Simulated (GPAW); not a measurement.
## KCl (Sylvite): G0W0 on several meshes in GPAW

Wanted: mesh dependence and cost of G0W0 for KCl (Sylvite).

Program: GPAW 26.7.0. Level of theory: PBE and many-body steps on it, plane waves. Results are calculated unless marked as measured.

## Step 1: Starting point

The structure is cubic, space group Fm-3m (No. 225). Conventional cell: a = 6.293 Å, b = 6.293 Å, c = 6.293 Å, α = 90.00°, β = 90.00°, γ = 90.00°. Nearest to K lie 6 Cl at 3.15 Å. Cl has 6 K at 3.15 Å nearest. Farther neighbours and most contacts between anions are not listed.

As a file:

```
K Cl
1.0
     0.00000    3.14647    3.14647
     3.14647    0.00000    3.14647
     3.14647    3.14647    0.00000
K Cl
1 1
Direct
  0.00000 0.00000 0.00000
  0.50000 0.50000 0.50000
```

The cell and positions come from the Crystallography Open Database and are kept as given unless a step says otherwise.

## Step 2: Empty states on the mesh, 4×4×4 mesh, 745 bands

This step: GPAW 26.7.0; DFT, PBE, plane waves, PAW.

The sums over transitions need many empty states on a uniform mesh; this step solves for them.

File run.py:

```python
import json
import numpy as np
from gpaw.mpi import world
from gpaw import GPAW

calc = GPAW('gs.gpw').fixed_density(kpts={'size': (4, 4, 4), 'gamma': True},
    parallel={'domain': 1, 'band': 1},
    txt='nscf.txt')
calc.diagonalize_full_hamiltonian(nbands=745)
calc.write('full.gpw', mode='all')
res = {}
kpts = calc.get_ibz_k_points()
res['kpts'] = kpts
res['eigenvalues'] = [calc.get_eigenvalues(kpt=k) for k in range(len(kpts))]
res['n_electrons'] = calc.get_number_of_electrons()

if world.rank == 0:
    with open('result.json', 'w') as f:
        json.dump(res, f, default=lambda x: x.tolist())
```

Started as:

```bash
mpirun -n 4 gpaw python run.py
```

Numbers of over 12 decimals in the logs are rounded to 6 here.

The program printed:

```text
Diagonalizing LCAO Hamiltonian
Converting LCAO to pw mode
convergence criteria:
- Maximum integral of absolute [eigenst]ate change: 4e-08 eV^2 / valence electron
maximum number of iterations: 100

SCF iterations
|iter     |     time |      energy | eigst |  dens |
|iter:   1|  |             | +1.70 |       |
|iter:   2|  |             | +0.77 |       |
|iter:   3|  |             | -0.09 |       |
[...]
|iter:  28|  |             | -7.15 |       |
|iter:  29|  |             | -7.31 |       |
|iter:  30|  |             | -7.48c|       |
SCF steps: 30
  __  _  _
 | _ |_)|_||  |
 |__||  | ||/\| - 26.7.0

Input parameters:
  mode=PW(ecut=450.000000),
  convergence={'density': 1e-06, 'bands': -3},
  gpts=array([24, 24, 24]),
  kpts=MonkhorstPack(size=(4, 4, 4), gamma=True),
  maxiter=100,
  nbands=15,
  occupations=Occupations(name='fermi-dirac', width=0.001, fixmagmom=False),
  parallel={'domain': 1, 'band': 1},
  xc=XC(name='PBE')
Matrix size: 1363x1363
# Writing to full.gpw (mode='all')
  [... matrices ...]

timing:  # [seconds]
  Total: 7.671  # ━━━━━━━━━━━━━━━━━━━━━━━━━━━━━━━━━━━━━━━━━━━━━━━━━━━━━━━━━━━
```

The job ended after 13 s (4 MPI ranks of Arm Neoverse V1, shared host; peak memory 1.3 GiB; 51 s of CPU time).

This step gave:

```yaml
gap: 5.194 eV
k_of_the_valence_top: 0, 0, 0
k_of_the_conduction_bottom: 0, 0, 0
least_direct_gap: 5.194 eV
k_points_computed: 8
lowest_point_of_the_top_converged_band_above_the_valence_top: 294.7274 eV
```

On this mesh the gap is 5.194 eV.

## Step 3: 4×4×4

G0W0 replaces the xc potential by the self-energy, built once from these orbitals. Only a window of levels is corrected, while the sums run over the empty bands that the input names.

This step: G0W0 on PBE, plane waves, PAW.

File run.py:

```python
import json
import numpy as np
from gpaw.mpi import world
from gpaw.response.g0w0 import G0W0

gw = G0W0('full.gpw',
    filename='gw',
    kpts=[0],
    bands=(6, 10),
    ecut=90,
    nbands=120,
    integrate_gamma='WS',
    ppa=True)
gw.calculate()
res = {mode: {k: v for k, v in r.items() if k != 'sigma_eskwn'}
       for mode, r in gw.all_results.items()}

if world.rank == 0:
    with open('result.json', 'w') as f:
        json.dump(res, f, default=lambda x: x.tolist())
```

Started as:

```bash
mpirun -n 4 gpaw python run.py
```

The program printed:

```text
Using integrator: PointIntegrator
FrequencyGridDescriptor(from 0.000+0.000j to 0.000+27.211j eV, 2 points)
Nonperiodic BCs:  [False False False]
Using integrator: PointIntegrator
FrequencyGridDescriptor(from 0.000+0.000j to 0.000+27.211j eV, 2 points)
Nonperiodic BCs:  [False False False]
  ___  _ _ _
 |   || | | |
 | | || | | |
 |__ ||_____|
 |___|

BZ k-points: Symmetries present (total): 48

  [... matrices ...]
64 k-points: 4 x 4 x 4 Monkhorst-Pack grid + [1/8,1/8,1/8]
8 k-points in the irreducible part of the Brillouin zone
       k-points in crystal coordinates                weights
   0:     0.00000000    0.00000000    0.00000000          1/64
   1:     0.25000000    0.25000000    0.00000000          6/64
   2:     0.25000000    0.25000000    0.25000000          8/64
   3:     0.50000000    0.25000000   -0.25000000          6/64
   4:     0.50000000    0.25000000    0.25000000         12/64
   5:     0.50000000    0.50000000    0.00000000          3/64
   6:     0.50000000    0.50000000    0.25000000         24/64
   7:     0.50000000    0.50000000    0.50000000          4/64

Distributing spins, k-points and bands (1 x 1 x 4) over 4 processes
Number of blocks: 1

Quasi particle states:
k-points (IBZ indices): [0]
Band range: (6, 10)
  [... matrices ...]
Computational parameters:
Plane wave cut-off: 90 eV
Number of bands: 120
Coulomb cutoff: None
Broadening: 0.1 eV

fxc modes: GW
Kernel: RPA
Using Godby-Needs plasmon-pole approximation:
  Fitting energy: i*E0, E0 = 1.000 Hartree
Summing all q:

Calculating screened Coulomb potential
No Coulomb truncation
FrequencyGridDescriptor(from 0.000+0.000j to 0.000+27.211j eV, 2 points)
Removing empty qpoint cache files...

Calculating chi0 body with:
    Ground state adapter containing:
    Number of spins: 1
    Number of kpoints: 64
    Number of irreducible kpoints: 8
    Number of completely occupied states: 8
    Number of partially occupied states: 8
    Occupied states memory: 1.6875 M / cpu

    Linear response parametrization:
    q_c: [0.0, 0.0, 0.0]
    Number of frequency points: 2
    Planewave cutoff: 90.0
    Number of bands: 120
    Number of planewaves: 113
    Broadening (eta): 1e-06
    comm.size: 4
    kncomm.size: 4
    blockcomm.size: 1

    Memory estimate of potentially large arrays:
        chi0_wGG: 0.389679 M / cpu
Integrating chi0 body.

Symmetries of q_c:
    Direct symmetries (Uq -> q): 48
    Indirect symmetries (TUq -> q): 0
In total 48 allowed symmetries.

  [... matrices ...]
8 groups of equivalent kpoints. 87.5% reduction.

Integral kind: response function
Integrating chi0 head and wings.

Symmetries of q_c:
    Direct symmetries (Uq -> q): 48
    Indirect symmetries (TUq -> q): 0
In total 48 allowed symmetries.

  [... matrices ...]
8 groups of equivalent kpoints. 87.5% reduction.

Integral kind: response function wings

Calculating chi0 body with:
    Ground state adapter containing:
    Number of spins: 1
    Number of kpoints: 64
    Number of irreducible kpoints: 8
    Number of completely occupied states: 8
    Number of partially occupied states: 8
    Occupied states memory: 1.6875 M / cpu

    Linear response parametrization:
[... the further q-points ...]

Results:
f:      Occupation numbers
eps:     KS-eigenvalues [eV]
vxc:     KS vxc [eV]
exx:     Exact exchange [eV]
sigma:   Self-energies [eV]
dsigma:  Self-energy derivatives
Z:       Renormalization factors
qp:      QP-energies [eV]

k-point 0 (0): (0.000, 0.000, 0.000)                GW
band       f     eps     vxc     exx   sigma  dsigma       Z      qp
                                                                   GW
   6   1.000  -0.329 -16.355 -20.768   2.070  -0.221   0.819  -2.248
   7   1.000  -0.329 -16.355 -20.768   2.070  -0.221   0.819  -2.248
   8   0.000   4.865  -7.907  -4.229  -2.852  -0.136   0.880   5.592
   9   0.000   8.030  -9.268  -4.312  -2.971  -0.141   0.877   9.770
```

Run time: 26 s. Hardware: 4 MPI ranks; peak memory 1.2 GiB.

Numbers from this step:

| Item | Value |
| --- | --- |
| G0W0 gap on the points computed | 7.840 eV |
| least direct G0W0 gap on the computed points | 7.840 eV |
| Z at the valence top | 0.8193 |
| Z at the conduction bottom | 0.8799 |
| starting gap on the mesh | 5.194 eV |
| k of the valence top | 0, 0, 0 |
| k of the conduction bottom | 0, 0, 0 |

The gap on the mesh goes from 5.19 eV to 7.84 eV, a correction of +2.65 eV.

## Step 4: Empty states on the mesh, 6×6×6 mesh, 130 bands

This step: DFT, PBE, plane waves, PAW.

File run.py:

```python
import json
import numpy as np
from gpaw.mpi import world
from gpaw import GPAW

calc = GPAW('gs.gpw').fixed_density(kpts={'size': (6, 6, 6), 'gamma': True},
    parallel={'domain': 1, 'band': 1},
    txt='nscf.txt')
calc.diagonalize_full_hamiltonian(nbands=130)
calc.write('full.gpw', mode='all')
res = {}
kpts = calc.get_ibz_k_points()
res['kpts'] = kpts
res['eigenvalues'] = [calc.get_eigenvalues(kpt=k) for k in range(len(kpts))]
res['n_electrons'] = calc.get_number_of_electrons()

if world.rank == 0:
    with open('result.json', 'w') as f:
        json.dump(res, f, default=lambda x: x.tolist())
```

Started as:

```bash
mpirun -n 4 gpaw python run.py
```

The program printed:

```text
Diagonalizing LCAO Hamiltonian
Converting LCAO to pw mode
convergence criteria:
- Maximum integral of absolute [eigenst]ate change: 4e-08 eV^2 / valence electron
maximum number of iterations: 100

SCF iterations
|iter     |     time |      energy | eigst |  dens |
|iter:   1|  |             | +1.70 |       |
|iter:   2|  |             | +0.77 |       |
|iter:   3|  |             | -0.06 |       |
[...]
|iter:  25|  |             | -7.13 |       |
|iter:  26|  |             | -7.35 |       |
|iter:  27|  |             | -7.53c|       |
SCF steps: 27
  __  _  _
 | _ |_)|_||  |
 |__||  | ||/\| - 26.7.0

Input parameters:
  mode=PW(ecut=450.000000),
  convergence={'density': 1e-06, 'bands': -3},
  gpts=array([24, 24, 24]),
  kpts=MonkhorstPack(size=(6, 6, 6), gamma=True),
  maxiter=100,
  nbands=15,
  occupations=Occupations(name='fermi-dirac', width=0.001, fixmagmom=False),
  parallel={'domain': 1, 'band': 1},
  xc=XC(name='PBE')
Matrix size: 1363x1363
# Writing to full.gpw (mode='all')
  [... matrices ...]

timing:  # [seconds]
  Total: 11.421  # ━━━━━━━━━━━━━━━━━━━━━━━━━━━━━━━━━━━━━━━━━━━━━━━━━━━━━━━━━━
```

It took 18 s on 4 MPI ranks; peak memory 1.4 GiB; 72 s of CPU time.

This step gave:

```yaml
gap: 5.194 eV
k_of_the_valence_top: 0, 0, 0
k_of_the_conduction_bottom: 0, 0, 0
least_direct_gap: 5.194 eV
k_points_computed: 16
lowest_point_of_the_top_converged_band_above_the_valence_top: 84.1757 eV
```

On this mesh the gap is 5.194 eV.

## Step 5: 6×6×6

This step: G0W0 on PBE, plane waves, PAW.

File run.py:

```python
import json
import numpy as np
from gpaw.mpi import world
from gpaw.response.g0w0 import G0W0

gw = G0W0('full.gpw',
    filename='gw',
    kpts=[0],
    bands=(6, 10),
    ecut=90,
    nbands=120,
    integrate_gamma='WS',
    ppa=True)
gw.calculate()
res = {mode: {k: v for k, v in r.items() if k != 'sigma_eskwn'}
       for mode, r in gw.all_results.items()}

if world.rank == 0:
    with open('result.json', 'w') as f:
        json.dump(res, f, default=lambda x: x.tolist())
```

Started as:

```bash
mpirun -n 4 gpaw python run.py
```

The program printed:

```text
Using integrator: PointIntegrator
FrequencyGridDescriptor(from 0.000+0.000j to 0.000+27.211j eV, 2 points)
Nonperiodic BCs:  [False False False]
Using integrator: PointIntegrator
FrequencyGridDescriptor(from 0.000+0.000j to 0.000+27.211j eV, 2 points)
Nonperiodic BCs:  [False False False]
  ___  _ _ _
 |   || | | |
 | | || | | |
 |__ ||_____|
 |___|

BZ k-points: Symmetries present (total): 48

  [... matrices ...]
216 k-points: 6 x 6 x 6 Monkhorst-Pack grid + [1/12,1/12,1/12]
16 k-points in the irreducible part of the Brillouin zone
       k-points in crystal coordinates                weights
   0:     0.00000000    0.00000000    0.00000000          1/216
   1:     0.16666667    0.16666667    0.00000000          6/216
   2:     0.16666667    0.16666667    0.16666667          8/216
[...]
9:     0.50000000    0.33333333   -0.16666667         12/216
          ...
  15:     0.50000000    0.50000000    0.50000000          4/216

Distributing spins, k-points and bands (1 x 1 x 4) over 4 processes
Number of blocks: 1

Quasi particle states:
k-points (IBZ indices): [0]
Band range: (6, 10)
  [... matrices ...]
Computational parameters:
Plane wave cut-off: 90 eV
Number of bands: 120
Coulomb cutoff: None
Broadening: 0.1 eV

fxc modes: GW
Kernel: RPA
Using Godby-Needs plasmon-pole approximation:
  Fitting energy: i*E0, E0 = 1.000 Hartree
Summing all q:

Calculating screened Coulomb potential
No Coulomb truncation
FrequencyGridDescriptor(from 0.000+0.000j to 0.000+27.211j eV, 2 points)
Removing empty qpoint cache files...

Calculating chi0 body with:
    Ground state adapter containing:
    Number of spins: 1
    Number of kpoints: 216
    Number of irreducible kpoints: 16
    Number of completely occupied states: 8
    Number of partially occupied states: 8
    Occupied states memory: 1.6875 M / cpu

    Linear response parametrization:
    q_c: [1.3877787807814457e-17, 1.3877787807814457e-17, 1.3877787807814457e-17]
    Number of frequency points: 2
    Planewave cutoff: 90.0
    Number of bands: 120
    Number of planewaves: 113
    Broadening (eta): 1e-06
    comm.size: 4
    kncomm.size: 4
    blockcomm.size: 1

    Memory estimate of potentially large arrays:
        chi0_wGG: 0.389679 M / cpu
Integrating chi0 body.

Symmetries of q_c:
    Direct symmetries (Uq -> q): 48
    Indirect symmetries (TUq -> q): 0
In total 48 allowed symmetries.

  [... matrices ...]
16 groups of equivalent kpoints. 92.592593% reduction.

Integral kind: response function
Integrating chi0 head and wings.

Symmetries of q_c:
    Direct symmetries (Uq -> q): 48
    Indirect symmetries (TUq -> q): 0
In total 48 allowed symmetries.

  [... matrices ...]
16 groups of equivalent kpoints. 92.592593% reduction.

Integral kind: response function wings

Calculating chi0 body with:
    Ground state adapter containing:
    Number of spins: 1
    Number of kpoints: 216
    Number of irreducible kpoints: 16
    Number of completely occupied states: 8
    Number of partially occupied states: 8
[... the further q-points ...]

Results:
f:      Occupation numbers
eps:     KS-eigenvalues [eV]
vxc:     KS vxc [eV]
exx:     Exact exchange [eV]
sigma:   Self-energies [eV]
dsigma:  Self-energy derivatives
Z:       Renormalization factors
qp:      QP-energies [eV]

k-point 0 (0): (0.000, 0.000, 0.000)                GW
band       f     eps     vxc     exx   sigma  dsigma       Z      qp
                                                                   GW
   6   1.000  -0.329 -16.355 -20.764   2.069  -0.221   0.819  -2.244
   7   1.000  -0.329 -16.355 -20.764   2.069  -0.221   0.819  -2.244
   8   0.000   4.865  -7.907  -4.236  -2.847  -0.136   0.880   5.589
   9   0.000   8.030  -9.268  -4.313  -2.971  -0.141   0.876   9.769
```

Wall time 1.9 min (4 MPI ranks); peak memory 1.4 GiB; 7.6 min of CPU time.

Numbers from this step:

```
G0W0 gap on the points computed              : 7.834 eV
least direct G0W0 gap on the computed points : 7.834 eV
Z at the valence top                         : 0.8187
Z at the conduction bottom                   : 0.8801
starting gap on the mesh                     : 5.194 eV
k of the valence top                         : 0, 0, 0
k of the conduction bottom                   : 0, 0, 0
```

Against G0W0 in GPAW (4×4×4 mesh, 120 bands, screening to 90 eV, Godby-Needs plasmon pole), the gap moves by −0.006 eV.

## Step 6: Side by side

Times are wall times on 4 MPI ranks of Arm Neoverse V1, shared host, good to a factor of about two.

```csv
run,mesh,bands,screening cutoff (eV),DFT gap (eV),gap on the mesh (eV),direct (eV),time
4×4×4,4×4×4,120,90,5.194,7.840,7.840,26 s
6×6×6,6×6×6,120,90,5.194,7.834,7.834,1.9 min
```

## Step 7: Outcome

```json
{"4×4×4": "7.840 eV", "6×6×6": "7.834 eV", "known limits": "not at the basis limit"}
```

6×6×6: −0.006 eV against 4×4×4. Bands and cutoff are finite, so the gap is not at the basis limit. The miss can reach some tenths of an eV and take either sign; the mesh is an error of its own. These stock PAW sets were not made for GW. In the G0W0 runs levels were corrected at 1 k point alone, so a gap called «on the mesh» is the least over those, and an edge elsewhere would be missed.

[Paths, hosts, dates, memory and timing lines, banners, echoed tables and standing remarks are left out of the program output.]

[Logs are printed without paths, hosts, clocks, repeated set-up lines and the standing remarks that a program may print on its own settings, such as how far it seeks lower states.]

[Runs of the session that timed out or met a known fault of the program may be left out.]

[Hosts, paths, dates, database ids (printed as entryN), source tags and the programs' standing remarks are cut or masked in the printed files.]
